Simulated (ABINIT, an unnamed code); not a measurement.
# PbBrCl (P4/nmm): one start, several treatments of the self-energy

How much does the gap of PbBrCl (P4/nmm) depend on the approximation to the self-energy?

Method: LDA and many-body steps on it, plane waves, in ABINIT 10.8.3.

Most raw output is cut from this account.

### 1. The starting structure

The structure is tetragonal, space group P4/nmm (No. 129). Conventional cell: a = 4.703 Å, b = 4.703 Å, c = 7.902 Å, α = 90.00°, β = 90.00°, γ = 90.00°. Pb has 4 Cl at 2.99 Å and 5 Br at 3.18 to 3.48 Å nearest. Br has 5 Pb at 3.18 to 3.48 Å nearest. Cl has 4 Pb at 2.99 Å nearest. Farther neighbours and most contacts between anions are not listed.

Coordinates:

```cif
data_structure
_symmetry_space_group_name_H-M 'P4/nmm:1'
_symmetry_Int_Tables_number 129
_cell_length_a 4.7031
_cell_length_b 4.7031
_cell_length_c 7.9024
_cell_angle_alpha 90.000
_cell_angle_beta 90.000
_cell_angle_gamma 90.000
_cell_volume 174.79
loop_
_atom_site_label
_atom_site_type_symbol
_atom_site_symmetry_multiplicity
_atom_site_Wyckoff_symbol
_atom_site_fract_x
_atom_site_fract_y
_atom_site_fract_z
_atom_site_occupancy
Pb1 Pb 2 c 0.50000 0.00000 0.76694 1
Br1 Br 2 c 0.00000 0.50000 0.63517 1
Cl1 Cl 2 a 0.00000 0.00000 0.00000 1
```

The cell and positions are those that the Materials Project relaxed with its own functionals (PBE, PBE+U or r2SCAN), kept fixed. Spin-orbit coupling is left out unless a step names it.

### 2. Empty states on the mesh, 2×2×1 mesh, 362 bands

This step: ABINIT 10.8.3; DFT, LDA, plane waves, norm-conserving pseudopotentials.

The sums over transitions need many empty states on a uniform mesh; this step solves for them.

Input file run.abi:

```
acell 3*1.0 Angstrom
rprim 
  4.703055000000 0.000000000000 0.000000000000
  0.000000000000 4.703055000000 0.000000000000
  0.000000000000 0.000000000000 7.902407000000
ntypat 3
znucl 82 35 17
natom 6
typat 1 1 2 2 3 3
xred 
  0.500000000000 0.000000000000 0.766938000000
  0.000000000000 0.500000000000 0.233062000000
  0.000000000000 0.500000000000 0.635174000000
  0.500000000000 0.000000000000 0.364826000000
  0.000000000000 0.000000000000 0.000000000000
  0.500000000000 0.500000000000 0.000000000000
pp_dirpath "pseudos"
pseudos "Pb.upf, Br.upf, Cl.upf"
ecut 34
ngkpt 2 2 1
nshiftk 1
shiftk 0 0 0
kptopt 1
chksymbreak 0
iscf -2
irdden 1
istwfk *1
nband 362
nbdbuf 32
tolwfr 1e-09
nstep 60
prtvol 0
indata_prefix "in"
outdata_prefix "out"
tmpdata_prefix "tmp"
```

The run is started by

```bash
> OMP_NUM_THREADS=1 mpirun -n 4 abinit run.abi > log
```

It took 8.7 min on 4 MPI ranks of Intel Xeon Platinum 8259CL at 2.50GHz (Skylake/Cascade Lake), shared host; peak memory 0.59 GiB.

Numbers from this step:

| Property | Result |
| --- | --- |
| gap | 3.637 eV |
| k of the valence top | 0.5, 0.5, 0 |
| k of the conduction bottom | 0.5, 0, 0 |
| least direct gap | 3.748 eV |
| k points computed | 3 |
| lowest point of the top converged band, above the valence top | 72.9450 eV |

On this mesh the gap is 3.637 eV.

The density comes from a self-consistent run that is not shown.

### 3. Screening, 2×2×1 mesh, 161 bands, screening to 114.3 eV

The RPA dielectric matrix is built and inverted for each q.

This step: RPA screening on LDA, plane waves, norm-conserving pseudopotentials.

Edit run.abi of step 2 so:

```diff
@@ -24,10 +24,11 @@
 chksymbreak 0
-iscf -2
-irdden 1
 istwfk *1
-nband 362
-nbdbuf 32
-tolwfr 1e-09
-nstep 60
-prtvol 0
+occopt 1
+irdwfk 1
+optdriver 3
+nband 161
+ecuteps 4.2
+inclvkb 2
+awtr 1
+symchi 1
 indata_prefix "in"
```

It took 1.9 min on 4 MPI ranks; peak memory 1.5 GiB; 7.7 min of CPU time.

This step gave:

```
ε∞ with local fields, on this mesh, along the program's q direction : 5.911
the same without local fields                                       : 6.812
plasma frequency                                                    : 26.94 eV
plane waves in the screening matrix                                 : 469
```

Local fields lower ε∞ by 13 %. On a Γ-centred mesh this coarse the value itself is usually too large, while a short band sum pulls it down.

### 4. G0W0, Godby-Needs plasmon pole

The self-energy is evaluated for the states that the input lists, and the levels follow from it, in one-shot runs by the linearised quasiparticle equation.

This step: G0W0 on LDA, plane waves, norm-conserving pseudopotentials.

Edit run.abi of step 3 so:

```diff
@@ -27,8 +27,19 @@
 irdwfk 1
-optdriver 3
+optdriver 4
 nband 161
+gwcalctyp 0
+ecutsigx 34
+symsigma 1
+nkptgw 3
+kptgw 
+  0.5000000000 0.5000000000 0.0000000000
+  0.5000000000 0.0000000000 0.0000000000
+  0.0000000000 0.0000000000 0.0000000000
+bdgw 
+  45 48
+  45 48
+  44 49
 ecuteps 4.2
-inclvkb 2
-awtr 1
-symchi 1
+irdscr 1
+ppmodel 1
 indata_prefix "in"
```

It took 44 s on 4 MPI ranks; peak memory 1.3 GiB.

Numbers from this step:

- G0W0 gap on the points computed: 5.417 eV
- starting gap on the mesh: 3.637 eV
- k of the valence top: 0.5, 0.5, 0
- k of the conduction bottom: 0.5, 0, 0
- Z at the valence top: 0.789
- Z at the conduction bottom: 0.816
- least direct G0W0 gap on the computed points: 5.42 eV

The gap on the mesh goes from 3.64 eV to 5.42 eV, a correction of +1.78 eV.

### 5. G0W0, Engel-Farid plasmon pole

Edit run.abi of step 4 so:

```diff
@@ -43,3 +43,3 @@
 irdscr 1
-ppmodel 1
+ppmodel 4
 indata_prefix "in"
```

It took 31 s on 4 MPI ranks; peak memory 1.2 GiB; 2.1 min of CPU time.

This step gave:

```yaml
g0w0_gap_on_the_points_computed: 5.402 eV
starting_gap_on_the_mesh: 3.637 eV
k_of_the_valence_top: 0.5, 0.5, 0
k_of_the_conduction_bottom: 0.5, 0, 0
z_at_the_valence_top: 0.79
z_at_the_conduction_bottom: 0.822
least_direct_g0w0_gap_on_the_computed_points: 5.423 eV
```

Against G0W0 in ABINIT (2×2×1 mesh, 161 bands, screening to 114.3 eV, Godby-Needs plasmon pole), the gap moves by −0.015 eV.

### 6. G0W0, Hybertsen-Louie plasmon pole

Edit run.abi of step 5 so:

```diff
@@ -43,3 +43,3 @@
 irdscr 1
-ppmodel 4
+ppmodel 2
 indata_prefix "in"
```

Elapsed: 44 s, on 4 MPI ranks; peak memory 1.3 GiB.

This step gave:

| Property | Result |
| --- | --- |
| G0W0 gap on the points computed | 5.504 eV |
| starting gap on the mesh | 3.637 eV |
| k of the valence top | 0.5, 0.5, 0 |
| k of the conduction bottom | 0.5, 0, 0 |
| least direct G0W0 gap on the computed points | 5.542 eV |

Against G0W0 in ABINIT (2×2×1 mesh, 161 bands, screening to 114.3 eV, Godby-Needs plasmon pole), the gap moves by +0.087 eV.

### 7. One-shot COHSEX

This step: one-shot COHSEX on LDA, plane waves, norm-conserving pseudopotentials.

Edit run.abi of step 6 so:

```diff
@@ -29,3 +29,3 @@
 nband 161
-gwcalctyp 0
+gwcalctyp 7
 ecutsigx 34
@@ -43,3 +43,2 @@
 irdscr 1
-ppmodel 2
 indata_prefix "in"
```

Wall time 16 s (4 MPI ranks); peak memory 1.1 GiB.

Numbers from this step:

| Property | Result |
| --- | --- |
| quasiparticle gap on the points computed | 6.051 eV |
| starting gap on the mesh | 3.637 eV |
| k of the valence top | 0.5, 0.5, 0 |
| k of the conduction bottom | 0.5, 0, 0 |
| least direct quasiparticle gap on the computed points | 6.126 eV |

Against G0W0 in ABINIT (2×2×1 mesh, 161 bands, screening to 114.3 eV, Godby-Needs plasmon pole), the gap moves by +0.634 eV.

### 8. One-shot Hartree-Fock

This step: one-shot Hartree-Fock on LDA, plane waves, norm-conserving pseudopotentials.

Edit run.abi of step 7 so:

```diff
@@ -28,4 +28,4 @@
 optdriver 4
-nband 161
-gwcalctyp 7
+nband 50
+gwcalctyp 5
 ecutsigx 34
@@ -41,4 +41,4 @@
   44 49
-ecuteps 4.2
-irdscr 1
+ixc_sigma 40
+fftgw 31
 indata_prefix "in"
```

The job ended after 11 s (4 MPI ranks; peak memory 1 GiB; 43 s of CPU time).

This step gave:

```yaml
quasiparticle_gap_on_the_points_computed: 11.96 eV
starting_gap_on_the_mesh: 3.637 eV
k_of_the_valence_top: 0.5, 0, 0
k_of_the_conduction_bottom: 0.5, 0, 0
least_direct_quasiparticle_gap_on_the_computed_points: 11.96 eV
```

Against G0W0 in ABINIT (2×2×1 mesh, 161 bands, screening to 114.3 eV, Godby-Needs plasmon pole), the gap moves by +6.540 eV.

### 9. Screening, 2×2×1 mesh, 161 bands, screening to 114.3 eV

This step: RPA screening on LDA, plane waves, norm-conserving pseudopotentials.

Edit run.abi of step 8 so:

```diff
@@ -27,18 +27,14 @@
 irdwfk 1
-optdriver 4
-nband 50
-gwcalctyp 5
-ecutsigx 34
-symsigma 1
-nkptgw 3
-kptgw 
-  0.5000000000 0.5000000000 0.0000000000
-  0.5000000000 0.0000000000 0.0000000000
-  0.0000000000 0.0000000000 0.0000000000
-bdgw 
-  45 48
-  45 48
-  44 49
-ixc_sigma 40
-fftgw 31
+optdriver 3
+nband 161
+ecuteps 4.2
+inclvkb 2
+awtr 1
+symchi 1
+gwcalctyp 2
+nfreqre 16
+freqremax 40 eV
+nfreqim 8
+spmeth 1
+nomegasf 120
 indata_prefix "in"
```

Wall time 2.3 min (4 MPI ranks); peak memory 3.2 GiB; 9 min of CPU time.

This step gave:

- ε∞ with local fields, on this mesh, along the program's q direction: 6.070
- the same without local fields: 7.003
- plasma frequency: 26.94 eV
- plane waves in the screening matrix: 469

### 10. G0W0, contour deformation

This step: G0W0 on LDA, plane waves, norm-conserving pseudopotentials.

Edit run.abi of step 9 so:

```diff
@@ -27,14 +27,18 @@
 irdwfk 1
-optdriver 3
+optdriver 4
 nband 161
+gwcalctyp 2
+ecutsigx 34
+symsigma 1
+nkptgw 3
+kptgw 
+  0.5000000000 0.5000000000 0.0000000000
+  0.5000000000 0.0000000000 0.0000000000
+  0.0000000000 0.0000000000 0.0000000000
+bdgw 
+  45 48
+  45 48
+  44 49
 ecuteps 4.2
-inclvkb 2
-awtr 1
-symchi 1
-gwcalctyp 2
-nfreqre 16
-freqremax 40 eV
-nfreqim 8
-spmeth 1
-nomegasf 120
+irdscr 1
 indata_prefix "in"
```

The job ended after 34 s (4 MPI ranks; peak memory 1.7 GiB; 2.3 min of CPU time).

Numbers from this step:

```
G0W0 gap on the points computed              : 5.279 eV
starting gap on the mesh                     : 3.637 eV
k of the valence top                         : 0.5, 0.5, 0
k of the conduction bottom                   : 0.5, 0, 0
least direct G0W0 gap on the computed points : 5.296 eV
```

Against G0W0 in ABINIT (2×2×1 mesh, 161 bands, screening to 114.3 eV, Godby-Needs plasmon pole), the gap moves by −0.138 eV.

### 11. Side by side

Times are wall times on 4 MPI ranks of Intel Xeon Platinum 8259CL at 2.50GHz (Skylake/Cascade Lake), shared host, good to a factor of about two. A run's time includes the screening step that it read.

```
                               run   mesh  bands  screening cutoff (eV)  DFT gap (eV)  gap on the mesh (eV)  direct (eV)  ε∞ used     time
    G0W0, Godby-Needs plasmon pole  2×2×1    161                  114.3         3.637                 5.417        5.420     5.91  2.7 min
    G0W0, Engel-Farid plasmon pole  2×2×1    161                  114.3         3.637                 5.402        5.423     5.91  2.4 min
G0W0, Hybertsen-Louie plasmon pole  2×2×1    161                  114.3         3.637                 5.504        5.542     5.91  2.6 min
                   one-shot COHSEX  2×2×1    161                  114.3         3.637                 6.051        6.126     5.91  2.2 min
             one-shot Hartree-Fock  2×2×1      -                      -         3.637                11.957       11.957        -     11 s
         G0W0, contour deformation  2×2×1    161                  114.3         3.637                 5.279        5.296     6.07  2.8 min
```

### 12. Outcome

```
G0W0, Godby-Needs plasmon pole     : 5.417 eV
G0W0, Engel-Farid plasmon pole     : 5.402 eV
G0W0, Hybertsen-Louie plasmon pole : 5.504 eV
one-shot COHSEX                    : 6.051 eV
one-shot Hartree-Fock              : 11.957 eV
G0W0, contour deformation          : 5.279 eV
known limits                       : not at the basis limit; no spin-orbit coupling; coarse k mesh
```

In words: G0W0, Engel-Farid plasmon pole: −0.015 eV against G0W0, Godby-Needs plasmon pole. G0W0, Hybertsen-Louie plasmon pole: +0.087 eV against G0W0, Godby-Needs plasmon pole. One-shot COHSEX: +0.634 eV against G0W0, Godby-Needs plasmon pole. One-shot Hartree-Fock: +6.540 eV against G0W0, Godby-Needs plasmon pole. G0W0, contour deformation: −0.138 eV against G0W0, Godby-Needs plasmon pole. Bare exchange alone opens the gap to 11.96 eV; against G0W0, correlation takes back 6.54 eV. Static COHSEX lies above G0W0: it lacks the factor Z and overstates the Coulomb hole of the filled states. Bands and cutoff are finite, so the gap is not at the basis limit. The miss can reach some tenths of an eV and take either sign; the mesh is an error of its own. A denser mesh or path gives a starting gap of 2.89 eV: the GW mesh misses a band edge, so its gaps are not the fundamental one. The 2×2×1 mesh is coarse for this cell, which bears on the long-range parts of exchange and screening. Where an edge is built on 6p states of lead, bismuth or thallium, scalar-relativistic gaps usually stand too wide, by a few tenths to over one eV. The many-body steps are scalar-relativistic: spin-orbit coupling is not in them.

[Paths, hosts, dates, memory and timing lines, banners, echoed tables and standing remarks are left out of the program output.]

[Logs are printed without paths, hosts, clocks, repeated set-up lines and the standing remarks that a program may print on its own settings, such as how far it seeks lower states.]

[Runs of the session that timed out or met a known fault of the program may be left out.]

[Hosts, paths, dates, database ids (printed as entryN), source tags and the programs' standing remarks are cut or masked in the printed files.]

[G0W0 gaps are taken among the corrected bands and points alone; a level outside them can change the order at an edge.]

[Where the unnamed code stands beside ABINIT at settings called matched, ABINIT's density can come from a denser mesh and the files from another edition; pairs whose starting gaps differed by over 0.03 eV were left out, so agreement reads better than it is.]
